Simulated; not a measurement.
**Charge state −2 of Cu_Ga in GaN (F-43m)**

Wanted: the geometry of Cu_Ga at charge −2 in GaN (F-43m), and the states that it brings. We take a cell of 54 host atoms with 1 Ga taken out and 1 Cu put in.

Main program and level: unnamed code; plane-wave PAW DFT, r2SCAN; relaxation and single points of a defect supercell at fixed charge in a uniform background.

**1. Set-up**

The cell holds 54 atoms: 26 Ga, 27 N and 1 Cu. Its edges and angles: a = 9.542 Å, b = 9.542 Å, c = 9.542 Å, α = 60.0°, β = 60.0°, γ = 60.0°. It derives from GaN (space group F-43m). Nearest the centre at fractional (0.333, 0.667, 0.667): Cu35 at 0.00 Å, N30 at 1.95 Å, N18 at 1.95 Å, N34 at 1.95 Å, N36 at 1.95 Å, Ga33 at 3.18 Å, Ga17 at 3.18 Å, Ga29 at 3.18 Å. The cell carries charge −2.

As a file:

```xyz
54
Lattice="0.0000 6.7473 6.7473 6.7473 0.0000 6.7473 6.7473 6.7473 0.0000" Properties=species:S:1:pos:R:3 pbc="T T T"
Ga    0.0000    0.0000    0.0000
N     1.1245    1.1245    1.1245
Ga    2.2491    2.2491    0.0000
N     3.3736    3.3736    1.1245
Ga    4.4982    4.4982    0.0000
N     5.6227    5.6227    1.1245
Ga    2.2491    0.0000    2.2491
N     3.3736    1.1245    3.3736
Ga    4.4982    2.2491    2.2491
N     5.6227    3.3736    3.3736
Ga    6.7473    4.4982    2.2491
N     7.8718    5.6227    3.3736
Ga    4.4982    0.0000    4.4982
N     5.6227    1.1245    5.6227
Ga    6.7473    2.2491    4.4982
N     7.8718    3.3736    5.6227
Ga    8.9964    4.4982    4.4982
N    10.1209    5.6227    5.6227
Ga    0.0000    2.2491    2.2491
N     1.1245    3.3736    3.3736
Ga    2.2491    4.4982    2.2491
N     3.3736    5.6227    3.3736
Ga    4.4982    6.7473    2.2491
N     5.6227    7.8718    3.3736
Ga    2.2491    2.2491    4.4982
N     3.3736    3.3736    5.6227
Ga    4.4982    4.4982    4.4982
N     5.6227    5.6227    5.6227
Ga    6.7473    6.7473    4.4982
N     7.8718    7.8718    5.6227
Ga    4.4982    2.2491    6.7473
N     5.6227    3.3736    7.8718
Ga    6.7473    4.4982    6.7473
N     7.8718    5.6227    7.8718
Cu    8.9964    6.7473    6.7473
N    10.1209    7.8718    7.8718
Ga    0.0000    4.4982    4.4982
N     1.1245    5.6227    5.6227
Ga    2.2491    6.7473    4.4982
N     3.3736    7.8718    5.6227
Ga    4.4982    8.9964    4.4982
N     5.6227   10.1209    5.6227
Ga    2.2491    4.4982    6.7473
N     3.3736    5.6227    7.8718
Ga    4.4982    6.7473    6.7473
N     5.6227    7.8718    7.8718
Ga    6.7473    8.9964    6.7473
N     7.8718   10.1209    7.8718
Ga    4.4982    4.4982    8.9964
N     5.6227    5.6227   10.1209
Ga    6.7473    6.7473    8.9964
N     7.8718    7.8718   10.1209
Ga    8.9964    8.9964    8.9964
N    10.1209   10.1209   10.1209
```

Screening for the image-charge correction: ε∞ = 6.00, ε0 = 10.56, computed on the host (DFPT, PBEsol, on the r2SCAN cell), and a cell off the functional's own equilibrium shifts the ionic part.

The cell's shortest repeat is 9.5 Å.

**2. Relaxing the atoms, r2SCAN**

Each atom starts 0.05 Å or so off its site in a random direction: a symmetric start keeps its symmetry, and would miss off-centre moves and Jahn–Teller distortions. Forces are taken on a 2×2×2 shifted mesh. The cell holds 2 electrons more than the neutral one, with a uniform background that keeps it neutral on the whole.

qm2.relax/input.yaml reads:

```yaml
crystal:
  lattice:
    - [0.0, 6.74729083, 6.74729083]
    - [6.74729083, 0.0, 6.74729083]
    - [6.74729083, 6.74729083, 0.0]
  atoms:
    - { symbol: Ga, position: [0.0, 0.0, 0.0] }
    - { symbol: "N", position: [0.08333333, 0.08333333, 0.08333333] }
    - { symbol: Ga, position: [0.0, 0.0, 0.33333333] }
    - { symbol: "N", position: [0.08333333, 0.08333333, 0.41666667] }
    - { symbol: Ga, position: [0.0, 0.0, 0.66666667] }
    - { symbol: "N", position: [0.08333333, 0.08333333, 0.75] }
    - { symbol: Ga, position: [0.0, 0.33333333, 0.0] }
    - { symbol: "N", position: [0.08333333, 0.41666667, 0.08333333] }
    - { symbol: Ga, position: [0.0, 0.33333333, 0.33333333] }
    - { symbol: "N", position: [0.08333333, 0.41666667, 0.41666667] }
    - { symbol: Ga, position: [0.0, 0.33333333, 0.66666667] }
    - { symbol: "N", position: [0.08333333, 0.41666667, 0.75] }
    - { symbol: Ga, position: [0.0, 0.66666667, 0.0] }
    - { symbol: "N", position: [0.08333333, 0.75, 0.08333333] }
    - { symbol: Ga, position: [0.0, 0.66666667, 0.33333333] }
    - { symbol: "N", position: [0.08333333, 0.75, 0.41666667] }
    - { symbol: Ga, position: [0.0, 0.66666667, 0.66666667] }
    - { symbol: "N", position: [0.08333333, 0.75, 0.75] }
    - { symbol: Ga, position: [0.33333333, 0.0, 0.0] }
    - { symbol: "N", position: [0.41666667, 0.08333333, 0.08333333] }
    - { symbol: Ga, position: [0.33333333, 0.0, 0.33333333] }
    - { symbol: "N", position: [0.41666667, 0.08333333, 0.41666667] }
    - { symbol: Ga, position: [0.33333333, 0.0, 0.66666667] }
    - { symbol: "N", position: [0.41666667, 0.08333333, 0.75] }
    - { symbol: Ga, position: [0.33333333, 0.33333333, 0.0] }
    - { symbol: "N", position: [0.41666667, 0.41666667, 0.08333333] }
    - { symbol: Ga, position: [0.33333333, 0.33333333, 0.33333333] }
    - { symbol: "N", position: [0.41666667, 0.41666667, 0.41666667] }
    - { symbol: Ga, position: [0.33333333, 0.33333333, 0.66666667] }
    - { symbol: "N", position: [0.41666667, 0.41666667, 0.75] }
    - { symbol: Ga, position: [0.33333333, 0.66666667, 0.0] }
    - { symbol: "N", position: [0.41666667, 0.75, 0.08333333] }
    - { symbol: Ga, position: [0.33333333, 0.66666667, 0.33333333] }
    - { symbol: "N", position: [0.41666667, 0.75, 0.41666667] }
    - { symbol: Cu, position: [0.33333333, 0.66666667, 0.66666667] }
    - { symbol: "N", position: [0.41666667, 0.75, 0.75] }
    - { symbol: Ga, position: [0.66666667, 0.0, 0.0] }
    - { symbol: "N", position: [0.75, 0.08333333, 0.08333333] }
    - { symbol: Ga, position: [0.66666667, 0.0, 0.33333333] }
    - { symbol: "N", position: [0.75, 0.08333333, 0.41666667] }
    - { symbol: Ga, position: [0.66666667, 0.0, 0.66666667] }
    - { symbol: "N", position: [0.75, 0.08333333, 0.75] }
    - { symbol: Ga, position: [0.66666667, 0.33333333, 0.0] }
    - { symbol: "N", position: [0.75, 0.41666667, 0.08333333] }
    - { symbol: Ga, position: [0.66666667, 0.33333333, 0.33333333] }
    - { symbol: "N", position: [0.75, 0.41666667, 0.41666667] }
    - { symbol: Ga, position: [0.66666667, 0.33333333, 0.66666667] }
    - { symbol: "N", position: [0.75, 0.41666667, 0.75] }
    - { symbol: Ga, position: [0.66666667, 0.66666667, 0.0] }
    - { symbol: "N", position: [0.75, 0.75, 0.08333333] }
    - { symbol: Ga, position: [0.66666667, 0.66666667, 0.33333333] }
    - { symbol: "N", position: [0.75, 0.75, 0.41666667] }
    - { symbol: Ga, position: [0.66666667, 0.66666667, 0.66666667] }
    - { symbol: "N", position: [0.75, 0.75, 0.75] }
  host:
    repeats: [3, 3, 3]
    atoms:
      - { symbol: Ga, position: [0.0, 0.0, 0.0] }
      - { symbol: "N", position: [0.25, 0.25, 0.25] }
total_charge: -2
basis:
  ecutwfc: 500
  xc_grid: 2
hamiltonian:
  xc: r2scan
  pseudopotentials: { kind: paw, paw: { folder: soft_1 } }
kpoints:
  mp_grid: { grid: [2, 2, 2], shift: [0.5, 0.5, 0.5] }
scf:
  occupations: { method: fixed }
  max_iter: 60
output:
  forces: true
  charged_corrections:
    epsilon: 6.0
    static_epsilon: 10.56
    defect_position: [0.333333, 0.666667, 0.666667]
relax:
  f_tol: 0.02
  max_steps: 80
  random_displacement: { amplitude: 0.05, seed: 1758 }
checkpoint:
  write: "../qm2.relax.run"
  compress: false
  write_wavefunctions: true
  write_every: 100000
```

The run is started by

```console
$ dft run input.yaml --threads 4 --pin off --max-ram 15073MiB --backend cpu --events-out ev --progress --plain --runs-dir out
```

Numbers of over 12 decimals in the logs are rounded to 6 here.

What it wrote:

```text
[... repeated set-up lines and file paths are left out, and long positions are rounded to six places ...]
Engine: dft, aarch64-unknown-linux-gnu
Pseudopotentials: kind: paw
Pseudopotential: Ga, paw, valence charge 13, recommended cutoff 500 eV (meta_gga), soft_1/Ga.paw
Pseudopotential: N, paw, valence charge 5, recommended cutoff 500 eV (meta_gga), soft_1/N.paw
Pseudopotential: Cu, paw, valence charge 19, recommended cutoff 500 eV (meta_gga), soft_1/Cu.paw
Functional definition: r2SCAN
  parameter k0 = 0.174
  parameter k1 = 0.065
  parameter a1 = 4.9479
  exchange = r2scan_x(k0 = k0, k1 = k1, a1 = a1)
  correlation = r2scan_c
Crystal: 54 atoms, lattice volume = 614.353 Å³
Basis set: ecut = 500 eV, 15593 PW (Γ), exchange–correlation on 144×144×144 points (8 copies of the dense FFT grid, shifted against one another)
Bands: 301, of which v1, the nominal top of the filled ones, is band 247 counted from 1 (246 counted from 0)
Symmetry: 1 space group operations
k-points: 4 of 8 (time reversal used)
Non-local potential: Ga, projectors of the file, l = 0: 2, l = 1: 2, l = 2: 3, l = 3: 1
Non-local potential: N, projectors of the file, l = 0: 2, l = 1: 2, l = 2: 1
Non-local potential: Cu, projectors of the file, l = 0: 3, l = 1: 2, l = 2: 3, l = 3: 1
PAW form: soft (Blöchl's): semilocal exchange-correlation on the pseudo side does not see the compensation charge
PAW frozen core: Ga, regenerated for the run's functional (the file was generated under x = pbe(κ = 0.804, μ = 0.219515), c = pbe(β = 0.066725))
PAW frozen core: N, regenerated for the run's functional (the file was generated under x = pbe(κ = 0.804, μ = 0.219515), c = pbe(β = 0.066725))
PAW frozen core: Cu, regenerated for the run's functional (the file was generated under x = pbe(κ = 0.804, μ = 0.219515), c = pbe(β = 0.066725))
PAW one-centre angular grid: Ga, 590 points (default); XC on 160 Gauss nodes
PAW one-centre angular grid: N, 302 points (default); XC on 160 Gauss nodes
PAW one-centre angular grid: Cu, 590 points (default); XC on 160 Gauss nodes
Initial density: superposition of atomic densities (chi_scale 0.1, normalization cell, long waves kept (reshape's long-wave potential 0.03 eV rms))
Initial wavefunctions: pseudopotential atomic-orbital guess
Functional: x = r2scan, c = r2scan; τ floored in thin density (d = 2e-4 eV/Å³)
SCF iter   1: F=—  HF=-115585.318493 eV  |F-HF|=—  |Δ(HF+E_count)|=         —  Δρ=1.07e-1  dr2=6.34e1  dr2_τ=7.95e0  ethr=3.10e-3  ⟨swp⟩=4.0  Hψ=3188  notcnv=0  defer=208
preconditioner: auto → Resta (q_TF=auto, 2.631 Å⁻¹)  ε∞=4.7  [insulator: Δε(μ)=0.021 eV  Ē_g=17.232 eV  n_scr=168 (ndim 8)  ℏωp=33.0 eV  f_vac=0.000  ε∞_Penn≈4.7]
SCF iter   2: F=—  HF=-115575.187482 eV  |F-HF|=—  |Δ(HF+E_count)|=    1.01e1  Δρ=5.59e-2  dr2=1.23e1  dr2_τ=1.03e0  ethr=3.10e-3  ⟨swp⟩=3.0  Hψ=2332  notcnv=0  defer=205
SCF iter   3: F=—  HF=-115580.430171 eV  |F-HF|=—  |Δ(HF+E_count)|=    5.24e0  Δρ=1.82e-1  dr2=1.86e2  dr2_τ=7.39e-1  ethr=2.49e-3  ⟨swp⟩=4.0  Hψ=2368  notcnv=0  defer=203  recentre
SCF iter   4: F=—  HF=-115576.713354 eV  |F-HF|=—  |Δ(HF+E_count)|=    3.72e0  Δρ=3.83e-2  dr2=6.79e0  dr2_τ=1.08e-1  ethr=2.49e-3  ⟨swp⟩=3.0  Hψ=2375  notcnv=0  defer=199
SCF iter   5: F=—  HF=-115576.430145 eV  |F-HF|=—  |Δ(HF+E_count)|=   2.83e-1  Δρ=2.67e-2  dr2=4.18e0  dr2_τ=1.48e-2  ethr=1.38e-3  ⟨swp⟩=2.0  Hψ=1350  notcnv=0  defer=206
SCF iter   6: F=—  HF=-115576.097573 eV  |F-HF|=—  |Δ(HF+E_count)|=   3.33e-1  Δρ=1.65e-2  dr2=1.87e0  dr2_τ=1.12e-2  ethr=8.45e-4  ⟨swp⟩=2.0  Hψ=1348  notcnv=0  defer=208
SCF iter   7: F=—  HF=-115575.896779 eV  |F-HF|=—  |Δ(HF+E_count)|=   2.01e-1  Δρ=9.78e-3  dr2=7.63e-1  dr2_τ=3.72e-3  ethr=3.79e-4  ⟨swp⟩=2.0  Hψ=1270  notcnv=0  defer=201
SCF iter   8: F=—  HF=-115575.825929 eV  |F-HF|=—  |Δ(HF+E_count)|=   7.09e-2  Δρ=6.29e-3  dr2=3.36e-1  dr2_τ=1.12e-3  ethr=1.54e-4  ⟨swp⟩=2.0  Hψ=1116  notcnv=0  defer=202
SCF iter   9: F=—  HF=-115575.789522 eV  |F-HF|=—  |Δ(HF+E_count)|=   3.64e-2  Δρ=4.57e-3  dr2=1.30e-1  dr2_τ=5.02e-4  ethr=6.80e-5  ⟨swp⟩=3.0  Hψ=2233  notcnv=0  defer=208
SCF iter  10: F=—  HF=-115575.780498 eV  |F-HF|=—  |Δ(HF+E_count)|=   9.02e-3  Δρ=1.79e-3  dr2=2.00e-2  dr2_τ=1.51e-4  ethr=2.63e-5  ⟨swp⟩=2.0  Hψ=1347  notcnv=0  defer=206
SCF iter  11: F=—  HF=-115575.778338 eV  |F-HF|=—  |Δ(HF+E_count)|=   2.16e-3  Δρ=4.35e-4  dr2=8.49e-4  dr2_τ=1.16e-5  ethr=4.05e-6  ⟨swp⟩=2.0  Hψ=2000  notcnv=0  defer=208
SCF iter  12: F=—  HF=-115575.778215 eV  |F-HF|=—  |Δ(HF+E_count)|=   1.23e-4  Δρ=9.98e-5  dr2=4.55e-5  dr2_τ=1.16e-6  ethr=1.72e-7  ⟨swp⟩=2.0  Hψ=1999  notcnv=0  defer=193
SCF iter  13: F=—  HF=-115575.778237 eV  |F-HF|=—  |Δ(HF+E_count)|=   2.21e-5  Δρ=1.19e-4  dr2=9.07e-5  dr2_τ=5.27e-7  ethr=9.22e-9  ⟨swp⟩=2.5  Hψ=2001  notcnv=0  defer=193
SCF iter  14: F=—  HF=-115575.778230 eV  |F-HF|=—  |Δ(HF+E_count)|=   6.74e-6  Δρ=4.15e-5  dr2=1.10e-5  dr2_τ=8.60e-8  ethr=9.22e-9  ⟨swp⟩=2.0  Hψ=1255  notcnv=0  defer=193
SCF iter  15: F=-115575.778230 eV  HF=-115575.778230 eV  |F-HF|=7.65e-8  |Δ(HF+E_count)|=   7.64e-7  Δρ=4.61e-6  dr2=1.26e-7  dr2_τ=1.16e-8  ethr=2.02e-9  ⟨swp⟩=4.0  Hψ=3213  notcnv=0
SCF 1 converged in 15 iterations: F = -115575.778230 eV  dr2 = 1.26e-7
  greatest PAW one-centre occupation: 1.002 electrons in one spin orbital (limit 2), on the Cu atom at site 34 (counted from 0), in its partial waves of l = 0
relax step   1: F+E_penalty+E_count = -115575.77822958 eV  Δ(F+E_penalty+E_count) = +0.000e0 eV  max|allowed force component| = 2.036e0 eV/Å  Δτ_max = 0.0000 Å  (15 SCF iters, dr2 threshold 1.00e-5 eV, accepted)
[... the SCF cycles and remarks between the steps are left out from here to the last step ...]
relax step   2: F+E_penalty+E_count = -115577.09188715 eV  Δ(F+E_penalty+E_count) = -1.314e0 eV  max|allowed force component| = 1.240e0 eV/Å  Δτ_max = 0.0605 Å  (7 SCF iters, dr2 threshold 1.00e-4 eV, accepted)
relax step   3: F+E_penalty+E_count = -115577.60158675 eV  Δ(F+E_penalty+E_count) = -5.097e-1 eV  max|allowed force component| = 1.297e-1 eV/Å  Δτ_max = 0.0975 Å  (7 SCF iters, dr2 threshold 9.61e-5 eV, accepted)
relax step   4: F+E_penalty+E_count = -115577.60789345 eV  Δ(F+E_penalty+E_count) = -6.307e-3 eV  max|allowed force component| = 3.442e-2 eV/Å  Δτ_max = 0.0233 Å  (7 SCF iters, dr2 threshold 1.05e-6 eV, accepted)
relax step   5: F+E_penalty+E_count = -115577.60714015 eV  Δ(F+E_penalty+E_count) = +7.533e-4 eV  max|allowed force component| = 6.259e-2 eV/Å  Δτ_max = 0.0316 Å  (8 SCF iters, rejected (line search))
relax step   6: F+E_penalty+E_count = -115577.60814917 eV  Δ(F+E_penalty+E_count) = -2.557e-4 eV  max|allowed force component| = 2.749e-2 eV/Å  Δτ_max = 0.0057 Å  (8 SCF iters, accepted)
SCF iter   1: F=—  HF=-115577.608281 eV  |F-HF|=—  |Δ(HF+E_count)|=         —  Δρ=1.92e-4  dr2=9.34e-5  dr2_τ=1.01e-4  ethr=8.77e-8  ⟨swp⟩=4.0  Hψ=2732  notcnv=0  defer=208
SCF iter   2: F=—  HF=-115577.608340 eV  |F-HF|=—  |Δ(HF+E_count)|=   5.80e-5  Δρ=1.07e-4  dr2=2.81e-5  dr2_τ=5.43e-7  ethr=1.89e-8  ⟨swp⟩=2.0  Hψ=2292  notcnv=0  defer=193
SCF iter   3: F=—  HF=-115577.608346 eV  |F-HF|=—  |Δ(HF+E_count)|=   6.30e-6  Δρ=9.52e-5  dr2=4.08e-5  dr2_τ=8.32e-7  ethr=5.69e-9  ⟨swp⟩=2.0  Hψ=1999  notcnv=0  defer=193
SCF iter   4: F=—  HF=-115577.608340 eV  |F-HF|=—  |Δ(HF+E_count)|=   6.19e-6  Δρ=3.22e-5  dr2=5.17e-6  dr2_τ=1.38e-7  ethr=5.69e-9  ⟨swp⟩=2.0  Hψ=1999  notcnv=0  defer=193
SCF iter   5: F=—  HF=-115577.608339 eV  |F-HF|=—  |Δ(HF+E_count)|=   5.76e-7  Δρ=7.73e-6  dr2=6.06e-7  dr2_τ=4.47e-8  ethr=1.05e-9  ⟨swp⟩=2.0  Hψ=1999  notcnv=0  defer=193
SCF iter   6: F=-115577.608339 eV  HF=-115577.608339 eV  |F-HF|=1.95e-8  |Δ(HF+E_count)|=   1.34e-8  Δρ=3.64e-6  dr2=9.65e-8  dr2_τ=2.66e-9  ethr=2.02e-11  ⟨swp⟩=3.0  Hψ=3371  notcnv=0
SCF 7 converged in 6 iterations: F = -115577.608339 eV  dr2 = 9.65e-8
relax step   7: F+E_penalty+E_count = -115577.60833906 eV  Δ(F+E_penalty+E_count) = -1.899e-4 eV  max|allowed force component| = 9.044e-4 eV/Å  Δτ_max = 0.0011 Å  (6 SCF iters, accepted)
NSCF: frozen V_eff on 4 k-points
the band table was solved once a step of the walk had ended and its energy, with any forces and stress, was formed, with the checks that follow a solve (4649 applications of the Hamiltonian). They found nothing against the state; [...]
iter 1 solved again at ethr=1.95e-11 eV; its pass at ethr=3.10e-3 eV (dr2=9.63e-8 eV) is discarded
SCF iter   1: F=—  HF=-115577.608339 eV  |F-HF|=—  |Δ(HF+E_count)|=         —  Δρ=3.64e-6  dr2=9.63e-8  dr2_τ=2.67e-9  ethr=1.95e-11  ⟨swp⟩=1.0  Hψ=3356  notcnv=0
SCF iter   2: F=-115577.608339 eV  HF=-115577.608339 eV  |F-HF|=5.85e-9  |Δ(HF+E_count)|=   1.99e-9  Δρ=1.94e-6  dr2=3.69e-8  dr2_τ=8.11e-10  ethr=1.95e-11  ⟨swp⟩=3.0  Hψ=3196  notcnv=0
SCF 8 converged in 2 iterations: F = -115577.608339 eV  dr2 = 3.69e-8
NSCF: frozen V_eff on 4 k-points
the band table was solved once a step of the walk had ended and its energy, with any forces and stress, was formed, with the checks that follow a solve (3627 applications of the Hamiltonian). They found nothing against the state; [...]
SCF converged after 2 iterations
Free energy (F): -115577.608339 eV
Harris-Foulkes:  -115577.608339 eV  (|F-HF|=5.85e-9)
Internal energy: -115577.608339 eV  (E = F + TS)
E sigma→0 (E₀):  -115577.608339 eV
Fermi energy:    11.500042 eV
--- Per-component energies (eV) ---
  E_band       = -845.497332
  E_kinetic    = 6670.903590
  E_local      = -42626.353089  (includes V_loc(G=0)·N_el)
  E_nonlocal   = -434.379657
  E_hartree    = 25873.586111
  E_xc         = -3153.465618
  E_vxc        = -3843.358536  (∫ρ·V_xc dr)
  E_paw        = -57644.050882  (= ΣΔE_a)
  E_vpaw       = -12570.372410  (= ΣTr[D̂ρ^β])
  E_aug_tail   = 0.000942  (compensation charges beyond the density's cutoff)
  E_vtau       = 210.886920  (kinetic-family band-sum trace: ∫τ·v_τ [+ j·A + Jᵃ·Aᵃ] dr)
  E_ewald      = -44245.770681
  E_core_change = -18.079055  (= ΣΔE_core)
  E_smearing   = -0.000000  (= −TS)
  E_closure    = -0.000000  (closes the sum)
  E_deformation_potential = -36.047362  (in the stress; not in F)
  Σ components = -115577.608339   (vs F -115577.608339, Δ=0.00e0)
--- Forces (eV/Å), atoms counted from 1 ---
  atom   1  Ga     0.00039864     0.00015771    -0.00005513
  atom   2  N     -0.00001645    -0.00003456    -0.00013679
  [... 14 atoms left out ...]
  atom  17  Ga    -0.00017611    -0.00012635    -0.00030971
  atom  18  N      0.00090075    -0.00022054    -0.00008197
  [... 6 atoms left out ...]
  atom  25  Ga     0.00037542    -0.00000098    -0.00015784
  [... 3 atoms left out ...]
  atom  29  Ga     0.00000616    -0.00027607    -0.00031606
  atom  30  N      0.00005768     0.00060368     0.00016473
  [... 2 atoms left out ...]
  atom  33  Ga    -0.00002341    -0.00010518    -0.00052324
  atom  34  N      0.00024829     0.00017845     0.00068943
  atom  35  Cu     0.00038960     0.00040830     0.00008821
  atom  36  N     -0.00075856    -0.00087991    -0.00070323
  [... 10 atoms left out ...]
  atom  47  Ga     0.00005657     0.00009584    -0.00005649
  [... 7 atoms left out ...]
  max |Σ_I F_I| component: 7.85e-3 eV/Å
--- Charged-cell corrections in eV (Makov–Payne, q = -2.000 e, ε = 10.560) ---
  F (periodic)     = -115577.608339  (uncorrected; the corrections below are reported, never added to it)
  E_corr1          = +0.926584  (monopole, q²α_M/2εL)
  F Makov-Payne    = -115576.681755  (F + E_corr1; no measured alignment; for a localised charge, not one spread in a band: unchecked)
  no potential alignment in this run, which stands beside a crystal: run the host's input off dft write-host-input, and read the two finished runs by dft place-levels (neither reads a slab, a wire or a sheet, whose cell leaves a vacuum)
--- Band table (eV) ---
  k-point 0: bands = ["-103.0767", "-58.9398", "-58.9324", "-58.9323", [... 293 left out ...] "18.9115", "18.9833", "19.4391", "20.0559"]
  k-point 1: bands = ["-103.0767", "-58.9398", "-58.9324", "-58.9323", [... 293 left out ...] "18.5208", "19.0626", "19.2723", "19.5240"]
  [... further k-points left out ...]
--- Relaxed structure (7 steps of the walk, 6 accepted, 0 SCFs on fresh bases) ---
  F+E_penalty+E_count = -115577.60833906 eV   max|allowed force component| = 9.044e-4 eV/Å
  atoms:
    - { symbol: Ga, position: [0.001701, -0.000750, -0.002114] }
    - { symbol: N, position: [0.084283, 0.083328, 0.081969] }
    [... 14 atoms left out ...]
    - { symbol: Ga, position: [0.002872, 0.668029, 0.666664] }
    - { symbol: N, position: [0.071459, 0.754267, 0.752900] }
    [... 6 atoms left out ...]
    - { symbol: Ga, position: [0.335647, 0.335260, -0.006052] }
    [... 3 atoms left out ...]
    - { symbol: Ga, position: [0.335667, 0.335233, 0.666663] }
    - { symbol: N, position: [0.421907, 0.403816, 0.752900] }
    [... 2 atoms left out ...]
    - { symbol: Ga, position: [0.335666, 0.668029, 0.333867] }
    - { symbol: N, position: [0.421909, 0.754269, 0.402443] }
    - { symbol: Cu, position: [0.334658, 0.667016, 0.665629] }
    - { symbol: N, position: [0.422052, 0.754412, 0.753045] }
    [... 10 atoms left out ...]
    - { symbol: Ga, position: [0.662955, 0.335261, 0.666642] }
    [... 7 atoms left out ...]
```

It took 7.6 min on 4 threads of Arm Neoverse V2, shared host; peak memory 5.3 GiB.

(Continued in part 2 of 2.)

[Logs are printed without paths, hosts, clocks, repeated set-up lines and the standing remarks that a program may print on its own settings, such as how far it seeks lower states.]

[Hosts, paths, dates, database ids (printed as entryN), source tags and the programs' standing remarks are cut or masked in the printed files.]

[A defect's name tells the site on which it was built; relaxed atoms can leave that site.]

[For some hosts the program warned that the k-mesh of the response run may be too coarse for force constants and the static dielectric constant; such warnings are not shown here.]
